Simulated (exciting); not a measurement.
# Tl L₃-edge absorption of TlBr, all-electron BSE, part 3 of 3

Wanted: the near-edge spectrum and the bound core excitons at the Tl L₃ edge of TlBr.

exciting sodium; X-ray absorption, core-level Bethe-Salpeter equation, exchange and statically screened direct term, Tamm-Dancoff, all-electron LAPW+lo LDA.

So far. Step 6 (Exchange alone): Maxima (height): 17.0 eV (1.02). The spectrum is that of the independent-particle run within 1 %. Step 7 (Local-field cutoff): Wall time by task: xsgeneigvec 6.8 s, screen 30 s, scrcoulint 2.6 min, exccoulint 4.5 min, bse 4 min.

### 8. Coarser mesh

Changed against the first singlet run: k mesh from 4×4×4 to 2×2×2.

Input file input.xml:

```
<input>
  <title>TlBr</title>
  <structure speciespath="." autormt="false" epslat="1.0e-5">
    <crystal>
      <basevect>0.0000000000 6.3155436289 6.3155436289</basevect>
      <basevect>6.3155436289 0.0000000000 6.3155436289</basevect>
      <basevect>6.3155436289 6.3155436289 0.0000000000</basevect>
    </crystal>
    <species speciesfile="Tl.xml" rmt="2.300">
      <atom coord="0.0000000000 0.0000000000 0.0000000000"/>
    </species>
    <species speciesfile="Br.xml" rmt="2.300">
      <atom coord="0.5000000000 0.5000000000 0.5000000000"/>
    </species>
  </structure>
  <groundstate do="skip" xctype="LDA_PW" ngridk="4 4 4" rgkmax="7" gmaxvr="14" nempty="8" swidth="0.001" maxscl="100" epsengy="1e-5"/>
  <xs xstype="BSE" ngridk="2 2 2" ngridq="2 2 2" vkloff="0.097 0.273 0.493" rgkmax="7" nempty="31" gqmax="3" lmaxapwwf="5" lmaxemat="3" broad="0.10400" tevout="true">
    <energywindow intv="459.824 461.440" points="439"/>
    <screening screentype="full" nempty="53"/>
    <BSE xas="true" xasspecies="1" xasatom="1" xasedge="L3" bsetype="singlet" nstlxas="1 27"/>
    <qpointset>
      <qpoint>0 0 0</qpoint>
    </qpointset>
    <plan>
      <doonly task="xsgeneigvec"/>
      <doonly task="writepmatxs"/>
      <doonly task="scrgeneigvec"/>
      <doonly task="scrwritepmat"/>
      <doonly task="screen"/>
      <doonly task="scrcoulint"/>
    </plan>
  </xs>
</input>
```

Input file input.xml for the exchange start (cutoff and plan only):

```
  gqmax="2"
  <plan>
    <doonly task="exccoulint"/>
  </plan>
```

Input file input.xml for the last start (plan only):

```
  <plan>
    <doonly task="bse"/>
  </plan>
```

Command:

```sh
$ OMP_NUM_THREADS=1 mpirun -n 4 exciting
$ OMP_NUM_THREADS=1 mpirun -n 4 exciting
$ OMP_NUM_THREADS=4 exciting
```

Numbers of over 12 decimals in the logs are rounded to 6 here.

Output:

```text
| EXCITING SODIUM started for task xsgeneigvec ( 301)                          =
One-shot GS runs for BSE calculations
One-shot GS runs for k+qmt/2 grids
Info(xsgeneigvec): Generating eigenvectors for Q-point      1
Info(xsgeneigvec): Generation of eigenvectors finished
| EXCITING SODIUM started for task writepmatxs ( 320)                          =
Info(writepmatxs): Momentum matrix elements finished
| EXCITING SODIUM started for task scrgeneigvec ( 401)                         =
One-shot GS runs for BSE calculations
One-shot GS runs for k+qmt/2 grids
[...]
Info(setup_bse_block): Setting up RR part of hamiltonian
Info(setup_bse_block): Singlet spin state
Info(bse): Diagonalizing RR Hamiltonian (TDA)
Info(bse): Invoking Lapack routine ZHEEVR
       864 eigen solutions found in the interval:
         i1=       1 i2=     864
Info(bse): Writing excition energies and oscillator strengths to text file.
Info(makespectrum_dist): Making spectrum using formula for coupling with time reversed AR basis.
Info(makespectrum_dist): Using formalism for vanishing momentum transfer.
Info(writederived): Writing quantities derived from the macroscopic dielectric function.
Info(bselauncher): Spectrum finished for iqmt=  1
Info(bselauncher): All done for BSE type singlet
```

The job ended after 1.9 min (4 MPI ranks of Arm Neoverse V2, shared host).

Wall time by task: xsgeneigvec 5.3 s, writepmatxs 3.1 s, scrgeneigvec 2.2 s, scrwritepmat 2.2 s, screen 7.7 s, scrcoulint 8.8 s, exccoulint 83 s, bse 2.3 s.

These settings are cheaper. The spectrum differs from the singlet run by 1 % r.m.s. The first bright state moves from 1.93 to 1.51 eV. The lowest bare transition of this run lies at 0.89 eV, against 0.32. A coarse mesh samples few band energies, and it inflates the long-range part of the attraction.

| E (eV) | first run | this run |
| --- | --- | --- |
| -11.0 | 0.04 | 0.04 |
| -10.0 | 0.05 | 0.05 |
| -9.0 | 0.05 | 0.05 |
| -8.0 | 0.06 | 0.06 |
| -7.0 | 0.07 | 0.07 |
| -6.0 | 0.08 | 0.08 |
| -5.0 | 0.09 | 0.09 |
| -4.0 | 0.11 | 0.11 |
| -3.0 | 0.13 | 0.13 |
| -2.0 | 0.16 | 0.16 |
| -1.0 | 0.20 | 0.20 |
| 0.0 | 0.26 | 0.26 |
| 1.0 | 0.34 | 0.33 |
| 2.0 | 0.43 | 0.42 |
| 3.0 | 0.54 | 0.52 |
| 4.0 | 0.65 | 0.65 |
| 5.0 | 0.77 | 0.77 |
| 6.0 | 0.88 | 0.87 |
| 7.0 | 0.96 | 0.96 |
| 8.0 | 1.00 | 1.00 |
| 9.0 | 0.98 | 0.99 |
| 10.0 | 0.95 | 0.96 |
| 11.0 | 0.93 | 0.94 |
| 12.0 | 0.92 | 0.92 |
| 13.0 | 0.91 | 0.90 |
| 14.0 | 0.90 | 0.90 |
| 15.0 | 0.90 | 0.90 |
| 16.0 | 0.86 | 0.87 |
| 17.0 | 0.80 | 0.82 |
| 18.0 | 0.74 | 0.76 |
| 19.0 | 0.67 | 0.69 |
| 20.0 | 0.61 | 0.63 |
| 21.0 | 0.55 | 0.57 |

### 9. From independent particles to the full kernel

```csv
level,curve passes 0.15 (eV),highest maximum (eV),its height
IP,0.2,17.0,1.02
RPA,0.2,17.0,1.02
singlet,-2.4,8.1,1.00
```

```
E (eV)    IP   RPA  singlet
 -11.0  0.03  0.03     0.04
 -10.0  0.04  0.04     0.05
  -9.0  0.04  0.04     0.05
  -8.0  0.04  0.04     0.06
  -7.0  0.05  0.05     0.07
  -6.0  0.05  0.05     0.08
  -5.0  0.06  0.06     0.09
  -4.0  0.07  0.07     0.11
  -3.0  0.08  0.08     0.13
  -2.0  0.10  0.10     0.16
  -1.0  0.12  0.12     0.20
   0.0  0.14  0.14     0.26
   1.0  0.18  0.18     0.34
   2.0  0.22  0.22     0.43
   3.0  0.27  0.27     0.54
   4.0  0.34  0.34     0.65
   5.0  0.42  0.42     0.77
   6.0  0.51  0.51     0.88
   7.0  0.60  0.60     0.96
   8.0  0.69  0.69     1.00
   9.0  0.77  0.77     0.98
  10.0  0.82  0.82     0.95
  11.0  0.86  0.86     0.93
  12.0  0.88  0.88     0.92
  13.0  0.90  0.90     0.91
  14.0  0.92  0.92     0.90
  15.0  0.96  0.96     0.90
  16.0  1.00  1.00     0.86
  17.0  1.02  1.02     0.80
  18.0  1.01  1.01     0.74
  19.0  0.96  0.96     0.67
  20.0  0.91  0.91     0.61
  21.0  0.85  0.85     0.55
```

### 10. What came out

- absorber and edge: Tl L₃, atom 1
- surroundings: 6 Br at 3.34 Å (octahedral, site symmetry m-3m)
- first bright state: 1.93 eV from the Kohn–Sham onset, on this mesh
- highest maximum: 8.1 eV
- cost of the BSE run: 22 min on 4 MPI ranks of Arm Neoverse V2, shared host; the last task ran on as many threads

What this shows: Is a core exciton bound? No bright one: the first bright state (over 5 % of the brightest) lies at 1.93 eV from the Kohn–Sham onset and at 1.61 eV from the lowest bare transition of its own mesh; weaker or dark states reach down to -0.85 eV. Exchange alone changes the independent-particle spectrum by 0.0 % r.m.s. With 64 k points the binding energies are rough, and fine structure above the first lines is partly noise of the mesh. Exchange and the short-range direct term aren't converged in the kernel cutoff. The zero comes from the unshifted 4×4×4 ground-state mesh; it is exact only where the band minimum lies on that mesh. The conduction states carry no spin here, so the exchange coupling to the spinor core hole is only partly held. This core level is treated alone, with no coupling to its spin–orbit partner. The Kohn–Sham onset, 12524 eV, is no photon energy (tabulated edge of the element: 12658 eV): the scale needs a rigid shift. Bands and screening come from semilocal DFT, whose small gap overscreens. Vibrations and energy-dependent lifetimes are left out. The structure is a Materials Project entry, computed there, and may be a hypothetical form.

[Banner, clock and machine lines of the logs are left out without a mark of their own.]

[Logs are printed without paths, hosts, clocks, repeated set-up lines and the standing remarks that a program may print on its own settings, such as how far it seeks lower states.]

[Hosts, paths, dates, database ids (printed as entryN), source tags and the programs' standing remarks are cut or masked in the printed files.]
